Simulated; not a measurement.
# The substitutional impurity C_B in BP (F-43m) at charge 0

How does the lattice of BP (F-43m) respond to C_B at charge 0, and which states lie at the filling edge? The model is a cell of 54 host atoms with 1 B taken out and 1 C put in.

Method: plane-wave PAW DFT, r2SCAN; relaxation and single points of a defect supercell.

**1. Starting point**

The cell holds 54 atoms: 26 B, 27 P and 1 C. Its edges and angles: a = 9.623 Å, b = 9.623 Å, c = 9.623 Å, α = 60.0°, β = 60.0°, γ = 60.0°. It derives from BP (space group F-43m). Nearest the centre at fractional (0.667, 0.333, 0.667): C47 at 0.00 Å, P22 at 1.96 Å, P24 at 1.96 Å, P40 at 1.96 Å, P28 at 1.96 Å, B41 at 3.21 Å, B53 at 3.21 Å, B35 at 3.21 Å.

Structure file:

```xyz
54
Lattice="0.0000 6.8046 6.8046 6.8046 0.0000 6.8046 6.8046 6.8046 0.0000" Properties=species:S:1:pos:R:3 pbc="T T T"
B     0.0000    0.0000    0.0000
P     3.4023    3.4023    3.4023
B     2.2682    2.2682    0.0000
P     5.6705    5.6705    3.4023
B     4.5364    4.5364    0.0000
P     7.9386    7.9386    3.4023
B     2.2682    0.0000    2.2682
P     5.6705    3.4023    5.6705
B     4.5364    2.2682    2.2682
P     7.9386    5.6705    5.6705
B     6.8046    4.5364    2.2682
P    10.2068    7.9386    5.6705
B     4.5364    0.0000    4.5364
P     7.9386    3.4023    7.9386
B     6.8046    2.2682    4.5364
P    10.2068    5.6705    7.9386
B     9.0727    4.5364    4.5364
P    12.4750    7.9386    7.9386
B     0.0000    2.2682    2.2682
P     3.4023    5.6705    5.6705
B     2.2682    4.5364    2.2682
P     5.6705    7.9386    5.6705
B     4.5364    6.8046    2.2682
P     7.9386   10.2068    5.6705
B     2.2682    2.2682    4.5364
P     5.6705    5.6705    7.9386
B     4.5364    4.5364    4.5364
P     7.9386    7.9386    7.9386
B     6.8046    6.8046    4.5364
P    10.2068   10.2068    7.9386
B     4.5364    2.2682    6.8046
P     7.9386    5.6705   10.2068
B     6.8046    4.5364    6.8046
P    10.2068    7.9386   10.2068
B     9.0727    6.8046    6.8046
P    12.4750   10.2068   10.2068
B     0.0000    4.5364    4.5364
P     3.4023    7.9386    7.9386
B     2.2682    6.8046    4.5364
P     5.6705   10.2068    7.9386
B     4.5364    9.0727    4.5364
P     7.9386   12.4750    7.9386
B     2.2682    4.5364    6.8046
P     5.6705    7.9386   10.2068
B     4.5364    6.8046    6.8046
P     7.9386   10.2068   10.2068
C     6.8046    9.0727    6.8046
P    10.2068   12.4750   10.2068
B     4.5364    4.5364    9.0727
P     7.9386    7.9386   12.4750
B     6.8046    6.8046    9.0727
P    10.2068   10.2068   12.4750
B     9.0727    9.0727    9.0727
P    12.4750   12.4750   12.4750
```

Screening for the image-charge correction: ε∞ = 9.31, ε0 = 9.42, computed on the host (DFPT, PBEsol, on the r2SCAN cell), and a cell off the functional's own equilibrium shifts the ionic part.

The cell's shortest repeat is 9.6 Å.

The total moment is held at 1 μB.

**2. Relaxing the atoms, r2SCAN**

Each atom starts 0.05 Å or so off its site in a random direction: a symmetric start keeps its symmetry, and would miss off-centre moves and Jahn–Teller distortions. Forces are taken on a 2×2×2 shifted mesh. The electron count is odd, so at least one spin is unpaired; this run locks the moment at 1 μB.

File q0_M1.relax/input.yaml:

```yaml
crystal:
  lattice:
    - [0.0, 2.26818541, 2.26818541]
    - [2.26818541, 0.0, 2.26818541]
    - [2.26818541, 2.26818541, 0.0]
  atoms:
    - { symbol: B, position: [0.0, 0.0, 0.0] }
    - { symbol: P, position: [0.75, 0.75, 0.75] }
  supercell: [3, 3, 3]
  defects: [{ substitution: { at: 46, symbol: C } }]
basis:
  ecutwfc: 500
  xc_grid: 2
hamiltonian:
  xc: r2scan
  pseudopotentials: { kind: paw, paw: { folder: soft_1 } }
kpoints:
  mp_grid: { grid: [2, 2, 2], shift: [0.5, 0.5, 0.5] }
magnetization:
  spin_polarized: true
  initial_magnetization: 1
  spin_locking: { lock_magnetization: hard }
scf:
  occupations: { method: fixed }
  max_iter: 60
output:
  forces: true
  charged_corrections: { epsilon: 9.31, static_epsilon: 9.42 }
relax:
  f_tol: 0.02
  max_steps: 80
  random_displacement: { amplitude: 0.05, seed: 2300 }
checkpoint:
  write: "../q0_M1.relax.run"
  compress: false
  write_wavefunctions: true
  write_every: 100000
```

Started as:

```bash
$ dft run input.yaml --threads 4 --pin off --max-ram 7536MiB --backend cpu --events-out ev --progress --plain --runs-dir out
```

Numbers of over 12 decimals in the logs are rounded to 6 here.

The log of the run:

```text
[... repeated set-up lines and file paths are left out, and long positions are rounded to six places ...]
Warning: This run holds its total moment fixed (magnetization.spin_locking.lock_magnetization: hard) and mixes its density by anderson or broyden (scf.mixing.algorithm, typed or taken by auto). [...]
Engine: dft, x86_64-unknown-linux-gnu
Pseudopotentials: kind: paw
Pseudopotential: B, paw, valence charge 3, recommended cutoff 500 eV (meta_gga), soft_1/B.paw
Pseudopotential: P, paw, valence charge 5, recommended cutoff 500 eV (meta_gga), soft_1/P.paw
Pseudopotential: C, paw, valence charge 4, recommended cutoff 500 eV (meta_gga), soft_1/C.paw
Functional definition: r2SCAN
  parameter k0 = 0.174
  parameter k1 = 0.065
  parameter a1 = 4.9479
  exchange = r2scan_x(k0 = k0, k1 = k1, a1 = a1)
  correlation = r2scan_c
Crystal: 54 atoms, lattice volume = 630.129 Å³
Basis set: ecut = 500 eV, 16049 PW (Γ), exchange–correlation on 144×144×144 points (8 copies of the dense FFT grid, shifted against one another)
Bands: 163, of which v1, the nominal top of the filled ones, is band 109 counted from 1 (108 counted from 0)
Symmetry: 1 space group operations
k-points: 4 of 8 (time reversal used)
Non-local potential: B, projectors of the file, l = 0: 2, l = 1: 2, l = 2: 1
Non-local potential: P, projectors of the file, l = 0: 2, l = 1: 2, l = 2: 1
Non-local potential: C, projectors of the file, l = 0: 2, l = 1: 2, l = 2: 1
PAW form: soft (Blöchl's): semilocal exchange-correlation on the pseudo side does not see the compensation charge
PAW frozen core: B, regenerated for the run's functional (the file was generated under x = pbe(κ = 0.804, μ = 0.219515), c = pbe(β = 0.066725))
PAW frozen core: P, regenerated for the run's functional (the file was generated under x = pbe(κ = 0.804, μ = 0.219515), c = pbe(β = 0.066725))
PAW frozen core: C, regenerated for the run's functional (the file was generated under x = pbe(κ = 0.804, μ = 0.219515), c = pbe(β = 0.066725))
PAW one-centre angular grid: B, 302 points (default); XC on 223 of its mesh's 2233 points in the sphere
PAW one-centre angular grid: P, 302 points (default); XC on 160 Gauss nodes
PAW one-centre angular grid: C, 302 points (default); XC on 219 of its mesh's 2255 points in the sphere
Initial density: superposition of atomic densities (chi_scale 0.1, normalization cell, long waves kept (reshape's long-wave potential 0.13 eV rms))
Starting moments: Σ|m| = 1 μB on 54 of 54 sites
Initial wavefunctions: pseudopotential atomic-orbital guess
Functional: x = r2scan, c = r2scan; τ floored in thin density (d = 2e-4 eV/Å³)
SCF iter   1: F=—  HF=-24852.524661 eV  |F-HF|=—  |Δ(HF+E_count)|=         —  Δρ=4.32e-2 (↑4.26e-2 ↓4.32e-2)  dr2=5.31e1  dr2_τ=1.42e0  dr2_m=2.24e-3  M=1.000 μB ∫|m|=1.000 μB  β_m=1.20  ethr=3.10e-3  ⟨swp⟩=5.8  Hψ=4663  notcnv=0  defer=397
preconditioner: auto → Resta (q_TF=auto, 2.284 Å⁻¹)  ε∞=4.5  [insulator: Δε(μ)=0.008 eV  Ē_g=11.713 eV  n_scr=136 (ndim 8)  ℏωp=21.8 eV  f_vac=0.000  ε∞_Penn≈4.5]
spin=Collinear: Resta preconditioning applied to the charge; magnetization (m = ρ↑ − ρ↓) channel mixes plain (no charge-response kernel on spin).
SCF iter   2: F=—  HF=-24845.216309 eV  |F-HF|=—  |Δ(HF+E_count)|=    7.31e0  Δρ=2.96e-2 (↑2.95e-2 ↓2.96e-2)  dr2=2.34e1  dr2_τ=4.78e-2  dr2_m=5.60e-4  M=1.000 μB ∫|m|=1.008 μB  β_m=1.20  ethr=3.10e-3  ⟨swp⟩=2.2  Hψ=2167  notcnv=0  defer=393  κ⁻¹=1.0e0(r=1)
SCF iter   3: F=—  HF=-24841.623969 eV  |F-HF|=—  |Δ(HF+E_count)|=    3.59e0  Δρ=1.05e-2 (↑1.05e-2 ↓1.05e-2)  dr2=2.53e0  dr2_τ=1.01e-2  dr2_m=1.52e-4  M=1.000 μB ∫|m|=1.050 μB  β_m=1.20  ethr=3.10e-3  ⟨swp⟩=3.8  Hψ=1914  notcnv=0  defer=412  κ⁻¹=5.8e-2(r=2)
SCF iter   4: F=—  HF=-24841.531535 eV  |F-HF|=—  |Δ(HF+E_count)|=   9.24e-2  Δρ=5.47e-3 (↑5.46e-3 ↓5.47e-3)  dr2=7.88e-1  dr2_τ=2.36e-3  dr2_m=7.35e-6  M=1.000 μB ∫|m|=1.055 μB  β_m=1.20  ethr=1.16e-3  ⟨swp⟩=2.0  Hψ=1385  notcnv=0  defer=419  κ⁻¹=6.6e-3(r=3)
SCF iter   5: F=—  HF=-24841.501005 eV  |F-HF|=—  |Δ(HF+E_count)|=   3.05e-2  Δρ=1.16e-3 (↑1.16e-3 ↓1.08e-3)  dr2=2.48e-2  dr2_τ=6.94e-4  dr2_m=1.35e-4  M=1.000 μB ∫|m|=1.054 μB  β_m=1.20  ethr=3.63e-4  ⟨swp⟩=3.8  Hψ=2011  notcnv=0  defer=420  κ⁻¹=1.1e-4(r=4)
SCF iter   6: F=—  HF=-24841.501493 eV  |F-HF|=—  |Δ(HF+E_count)|=   4.88e-4  Δρ=7.82e-4 (↑7.82e-4 ↓7.76e-4)  dr2=9.22e-3  dr2_τ=1.87e-4  dr2_m=3.44e-6  M=1.000 μB ∫|m|=1.052 μB  β_m=1.20  ethr=1.14e-5  ⟨swp⟩=3.2  Hψ=1687  notcnv=0  defer=420  κ⁻¹=1.1e-4(r=5)
SCF iter   7: F=—  HF=-24841.505556 eV  |F-HF|=—  |Δ(HF+E_count)|=   4.06e-3  Δρ=3.20e-4 (↑3.20e-4 ↓3.13e-4)  dr2=1.53e-3  dr2_τ=2.40e-5  dr2_m=9.94e-6  M=1.000 μB ∫|m|=1.051 μB  β_m=1.20  ethr=4.25e-6  ⟨swp⟩=2.4  Hψ=2123  notcnv=0  defer=420  κ⁻¹=1.3e-5(r=6)
SCF iter   8: F=—  HF=-24841.506308 eV  |F-HF|=—  |Δ(HF+E_count)|=   7.51e-4  Δρ=1.46e-4 (↑1.46e-4 ↓1.41e-4)  dr2=3.02e-4  dr2_τ=2.98e-6  dr2_m=1.03e-6  M=1.000 μB ∫|m|=1.052 μB  β_m=1.20  ethr=7.05e-7  ⟨swp⟩=2.1  Hψ=1641  notcnv=0  defer=420  κ⁻¹=5.8e-6(r=7)
SCF iter   9: F=—  HF=-24841.506510 eV  |F-HF|=—  |Δ(HF+E_count)|=   2.02e-4  Δρ=2.62e-5 (↑2.62e-5 ↓2.55e-5)  dr2=1.36e-5  dr2_τ=2.41e-7  dr2_m=5.53e-7  M=1.000 μB ∫|m|=1.052 μB  β_m=1.20  ethr=1.39e-7  ⟨swp⟩=2.0  Hψ=1744  notcnv=0  defer=420  κ⁻¹=5.2e-7(r=8)
SCF iter  10: F=—  HF=-24841.506508 eV  |F-HF|=—  |Δ(HF+E_count)|=   1.10e-6  Δρ=1.12e-5 (↑1.12e-5 ↓1.09e-5)  dr2=2.58e-6  dr2_τ=1.18e-7  dr2_m=2.47e-8  M=1.000 μB ∫|m|=1.052 μB  β_m=1.20  ethr=4.61e-9  ⟨swp⟩=4.5  Hψ=3652  notcnv=0  κ⁻¹=1.5e-7(r=8)
SCF iter  11: F=-24841.506506 eV  HF=-24841.506506 eV  |F-HF|=4.29e-7  |Δ(HF+E_count)|=   1.99e-6  Δρ=5.28e-6 (↑5.27e-6 ↓5.28e-6)  dr2=4.17e-7  dr2_τ=3.52e-8  dr2_m=1.23e-8  M=1.000 μB ∫|m|=1.052 μB  ethr=1.19e-9  ⟨swp⟩=3.5  Hψ=2902  notcnv=0
SCF 1 converged in 11 iterations: F = -24841.506506 eV  dr2 = 4.17e-7
  greatest PAW one-centre occupation: 0.766 electrons in one spin orbital (limit 2), on the P atom at site 39 (counted from 0), in its partial waves of l = 0
relax step   1: F+E_penalty+E_count = -24841.50650601 eV  Δ(F+E_penalty+E_count) = +0.000e0 eV  max|allowed force component| = 1.642e0 eV/Å  Δτ_max = 0.0000 Å  (11 SCF iters, dr2 threshold 1.00e-5 eV, accepted)
[... the SCF cycles and remarks between the steps are left out from here to the last step ...]
relax step   2: F+E_penalty+E_count = -24842.50731208 eV  Δ(F+E_penalty+E_count) = -1.001e0 eV  max|allowed force component| = 8.530e-1 eV/Å  Δτ_max = 0.0718 Å  (7 SCF iters, dr2 threshold 1.00e-4 eV, accepted)
relax step   3: F+E_penalty+E_count = -24842.74934012 eV  Δ(F+E_penalty+E_count) = -2.420e-1 eV  max|allowed force component| = 1.821e-1 eV/Å  Δτ_max = 0.0369 Å  (6 SCF iters, dr2 threshold 4.55e-5 eV, accepted)
relax step   4: F+E_penalty+E_count = -24842.75206564 eV  Δ(F+E_penalty+E_count) = -2.726e-3 eV  max|allowed force component| = 4.911e-2 eV/Å  Δτ_max = 0.0113 Å  (6 SCF iters, dr2 threshold 2.07e-6 eV, accepted)
SCF iter   1: F=—  HF=-24842.752472 eV  |F-HF|=—  |Δ(HF+E_count)|=         —  Δρ=4.84e-5 (↑4.69e-5 ↓4.84e-5)  dr2=5.69e-5  dr2_τ=9.40e-6  dr2_m=9.24e-8  M=1.000 μB ∫|m|=1.039 μB  β_m=1.20  ethr=2.07e-7  ⟨swp⟩=5.0  Hψ=2609  notcnv=0  defer=419
SCF iter   2: F=—  HF=-24842.752278 eV  |F-HF|=—  |Δ(HF+E_count)|=   1.94e-4  Δρ=3.48e-5 (↑3.46e-5 ↓3.48e-5)  dr2=2.75e-5  dr2_τ=4.47e-8  dr2_m=4.43e-9  M=1.000 μB ∫|m|=1.039 μB  β_m=1.20  ethr=2.62e-8  ⟨swp⟩=2.0  Hψ=1650  notcnv=0  defer=419  κ⁻¹=1.0e0(r=1)
SCF iter   3: F=—  HF=-24842.752274 eV  |F-HF|=—  |Δ(HF+E_count)|=   3.85e-6  Δρ=1.57e-5 (↑1.57e-5 ↓1.57e-5)  dr2=4.86e-6  dr2_τ=1.10e-8  dr2_m=1.95e-9  M=1.000 μB ∫|m|=1.039 μB  β_m=1.20  ethr=1.27e-8  ⟨swp⟩=2.1  Hψ=1326  notcnv=0  defer=419  κ⁻¹=2.2e-1(r=2)
SCF iter   4: F=—  HF=-24842.752274 eV  |F-HF|=—  |Δ(HF+E_count)|=   1.63e-7  Δρ=5.09e-6 (↑5.05e-6 ↓5.09e-6)  dr2=7.33e-7  dr2_τ=1.51e-9  dr2_m=6.06e-10  M=1.000 μB ∫|m|=1.039 μB  β_m=1.20  ethr=2.24e-9  ⟨swp⟩=2.0  Hψ=1581  notcnv=0  defer=419  κ⁻¹=5.2e-3(r=3)
SCF iter   5: F=—  HF=-24842.752274 eV  |F-HF|=—  |Δ(HF+E_count)|=   3.41e-8  Δρ=1.81e-6 (↑1.81e-6 ↓1.79e-6)  dr2=6.52e-8  dr2_τ=3.40e-10  dr2_m=1.34e-9  M=1.000 μB ∫|m|=1.039 μB  β_m=1.20  ethr=4.61e-11  ⟨swp⟩=3.0  Hψ=4498  notcnv=0  κ⁻¹=7.9e-4(r=4)
SCF iter   6: F=—  HF=-24842.752274 eV  |F-HF|=—  |Δ(HF+E_count)|=   8.12e-9  Δρ=8.63e-7 (↑8.63e-7 ↓8.42e-7)  dr2=1.78e-8  dr2_τ=7.75e-11  dr2_m=2.29e-10  M=1.000 μB ∫|m|=1.039 μB  β_m=1.20  ethr=3.00e-11  ⟨swp⟩=3.6  Hψ=3077  notcnv=0  κ⁻¹=3.1e-4(r=5)
SCF iter   7: F=-24842.752274 eV  HF=-24842.752274 eV  |F-HF|=1.43e-9  |Δ(HF+E_count)|=  9.71e-10  Δρ=3.98e-7 (↑3.84e-7 ↓3.98e-7)  dr2=2.85e-9  dr2_τ=2.78e-11  dr2_m=1.43e-10  M=1.000 μB ∫|m|=1.039 μB  ethr=8.21e-12  ⟨swp⟩=3.0  Hψ=2791  notcnv=0
SCF 5 converged in 7 iterations: F = -24842.752274 eV  dr2 = 2.85e-9
relax step   5: F+E_penalty+E_count = -24842.75227364 eV  Δ(F+E_penalty+E_count) = -2.080e-4 eV  max|allowed force component| = 1.646e-2 eV/Å  Δτ_max = 0.0016 Å  (7 SCF iters, accepted)
NSCF: frozen V_eff on 4 k-points
the band table was solved once a step of the walk had ended and its energy, with any forces and stress, was formed, with the checks that follow a solve (7933 applications of the Hamiltonian). They found nothing against the state; [...]
iter 1 solved again at ethr=1.30e-12 eV; its pass at ethr=3.10e-3 eV (dr2=2.83e-9 eV) is discarded
SCF iter   1: F=—  HF=-24842.752274 eV  |F-HF|=—  |Δ(HF+E_count)|=         —  Δρ=3.98e-7 (↑3.83e-7 ↓3.98e-7)  dr2=2.82e-9  dr2_τ=2.78e-11  dr2_m=1.43e-10  M=1.000 μB ∫|m|=1.039 μB  β_m=1.20  ethr=1.30e-12  ⟨swp⟩=2.6  Hψ=4509  notcnv=0
SCF iter   2: F=-24842.752274 eV  HF=-24842.752274 eV  |F-HF|=2.51e-10  |Δ(HF+E_count)|=   1.23e-9  Δρ=2.73e-7 (↑2.73e-7 ↓2.73e-7)  dr2=1.60e-9  dr2_τ=9.86e-12  dr2_m=1.13e-11  M=1.000 μB ∫|m|=1.039 μB  ethr=1.30e-12  ⟨swp⟩=2.0  Hψ=2199  notcnv=0
SCF 6 converged in 2 iterations: F = -24842.752274 eV  dr2 = 1.60e-9
NSCF: frozen V_eff on 4 k-points
the band table was solved once a step of the walk had ended and its energy, with any forces and stress, was formed, with the checks that follow a solve (4925 applications of the Hamiltonian). They found nothing against the state; [...]
SCF converged after 2 iterations
Stability not checked: this state was not tested for a lower state beside it, because the mixer in use, unlike msr1, does not test its closes by its own steps (another_mixer; see scf.mixing.algorithm and scf.lower_state_search)
Magnetization: 1.0000 μB (109.0000 up, 108.0000 down)
Absolute magnetization: 1.0420 μB (∫|ρ↑−ρ↓|, with the PAW one-centre terms)
Spin contamination: 0.0010 ħ² per cell (⟨S²⟩ above its minimum at these occupations)
Per-site moments (μB) at R_I (Å): [(0.00316166, 0.809889), (0.00627732, 0.809037), (0.00332674, 0.809720), [... 51 left out ...]
Free energy (F): -24842.752274 eV
Harris-Foulkes:  -24842.752274 eV  (|F-HF|=2.51e-10)
Internal energy: -24842.752274 eV  (E = F + TS)
E sigma→0 (E₀):  -24842.752274 eV
Fermi energy:    10.710083 (↑ 10.752505, ↓ 8.951479) eV
--- Per-component energies (eV) ---
  E_band       = 508.715891
  E_kinetic    = 3289.851106
  E_local      = -1701.103343  (includes V_loc(G=0)·N_el)
  E_nonlocal   = 1062.334835
  E_hartree    = 482.650276
  E_xc         = -2753.150255
  E_vxc        = -2962.627502  (∫ρ·V_xc dr)
  E_paw        = -17452.581761  (= ΣΔE_a)
  E_vpaw       = -279.978225  (= ΣTr[D̂ρ^β])
  E_aug_tail   = 0.000009  (compensation charges beyond the density's cutoff)
  E_vtau       = 134.938458  (kinetic-family band-sum trace: ∫τ·v_τ [+ j·A + Jᵃ·Aᵃ] dr)
  E_ewald      = -7767.796129
  E_core_change = -2.957012  (= ΣΔE_core)
  E_smearing   = -0.000000  (= −TS)
  E_closure    = -0.000000  (closes the sum)
  Σ components = -24842.752274   (vs F -24842.752274, Δ=0.00e0)
--- Forces (eV/Å), atoms counted from 1 ---
  atom   1  B     -0.00130159     0.00012175    -0.00055134
  atom   2  P      0.00045774    -0.00156656    -0.00030619
  [... 19 atoms left out ...]
  atom  22  P      0.00716202     0.00723437     0.00750025
  [... 1 atom left out ...]
  atom  24  P      0.00506449     0.00619500    -0.00465893
  atom  25  B      0.00034539     0.00013321     0.00068157
  [... 2 atoms left out ...]
  atom  28  P      0.00433295    -0.00182168     0.00390993
  atom  29  B     -0.00042933     0.00015294     0.00040386
  [... 5 atoms left out ...]
  atom  35  B     -0.00009529     0.00024372     0.00047941
  [... 4 atoms left out ...]
  atom  40  P      0.00345073    -0.00304672    -0.00187831
  atom  41  B      0.00003774    -0.00184289     0.00013476
  [... 3 atoms left out ...]
  atom  45  B     -0.00029385    -0.00039014    -0.00162213
  [... 1 atom left out ...]
  atom  47  C     -0.01651742    -0.00492592    -0.00207021
  [... 7 atoms left out ...]
  max |Σ_I F_I| component: 3.14e-3 eV/Å
--- Band table (eV; the first three rows and the last of 8) ---
  k-point 0 ↑: bands = ["-7.3352", "-6.3600", "-5.7027", "-5.2561", [... 155 left out ...] "15.5190", "15.6439", "15.6439", "16.4712"]
  k-point 1 ↑: bands = ["-7.1987", "-6.3951", "-6.0427", "-5.6999", [... 155 left out ...] "15.6066", "15.6358", "15.6871", "15.8027"]
  [... further k-points left out ...]
--- Relaxed structure (5 steps of the walk, 5 accepted, 0 SCFs on fresh bases) ---
  F+E_penalty+E_count = -24842.75227364 eV   max|allowed force component| = 1.646e-2 eV/Å
  atoms:
    - { symbol: B, position: [-0.000634, -0.000132, 0.000787] }
    - { symbol: P, position: [0.249726, 0.249533, 0.251139] }
    [... 19 atoms left out ...]
    - { symbol: P, position: [0.583731, 0.250912, 0.585171] }
    [... 1 atom left out ...]
    - { symbol: P, position: [0.582958, 0.250154, 0.915364] }
    - { symbol: B, position: [0.333242, 0.333978, -0.001073] }
    [... 2 atoms left out ...]
    - { symbol: P, position: [0.582951, 0.581137, 0.584387] }
    - { symbol: B, position: [0.333223, 0.334287, 0.668539] }
    [... 5 atoms left out ...]
    - { symbol: B, position: [0.333235, 0.664682, 0.668232] }
    [... 4 atoms left out ...]
    - { symbol: P, position: [0.914029, 0.250111, 0.584368] }
    - { symbol: B, position: [0.667126, 0.000389, 0.668546] }
    [... 3 atoms left out ...]
    - { symbol: B, position: [0.667125, 0.334292, 0.334648] }
    [... 1 atom left out ...]
    - { symbol: C, position: [0.666091, 0.333353, 0.667623] }
    [... 7 atoms left out ...]
```

The job ended after 4.3 min (4 threads of Intel Xeon Platinum 8259CL at 2.50GHz (Skylake/Cascade Lake), shared host; peak memory 3.6 GiB; 16 min of CPU time).

Relaxation path:

```
step  energy less that of the first step (eV)  largest force component (eV/Å)
   1                                   0.0000                          1.6423
   2                                  -1.0008                          0.8530
   3                                  -1.2428                          0.1821
   4                                  -1.2456                          0.0491
   5                                  -1.2458                          0.0165
```

The atoms that moved most (Å, from the sites as typed, ahead of the random displacement, the mean shift of all atoms taken out):

```
atom      dx      dy      dz  length
 P22   0.014   0.014   0.014   0.024
 B45   0.011   0.011   0.015   0.021
 B41   0.011   0.015   0.011   0.021
 B29   0.014   0.011   0.011   0.021
 P24  -0.013  -0.013   0.003   0.018
 P28  -0.013   0.003  -0.013   0.018
 P40   0.003  -0.012  -0.012   0.018
 B53  -0.008   0.011  -0.008   0.016
```

The largest force component ends at 0.0165 eV/Å, within the tolerance of 0.02 eV/Å. The energy fell by 1.25 eV, counted from the randomly displaced start.

Neighbours of C47 at the end:

```
atom  distance (Å)
 P22         1.943
 P24         1.947
 P28         1.947
 P40         1.948
 B43         3.194
 B53         3.194
 B29         3.194
 B41         3.195
 B45         3.195
 B11         3.195
 B25         3.196
 B35         3.196
 B37         3.196
 B51         3.196
  B5         3.197
  B9         3.197
```

(Continued in part 2 of 2.)

[Logs are printed without paths, hosts, clocks, repeated set-up lines and the standing remarks that a program may print on its own settings, such as how far it seeks lower states.]

[Hosts, paths, dates, database ids (printed as entryN), source tags and the programs' standing remarks are cut or masked in the printed files.]

[A defect's name tells the site on which it was built; relaxed atoms can leave that site.]

[For some hosts the program warned that the k-mesh of the response run may be too coarse for force constants and the static dielectric constant; such warnings are not shown here.]
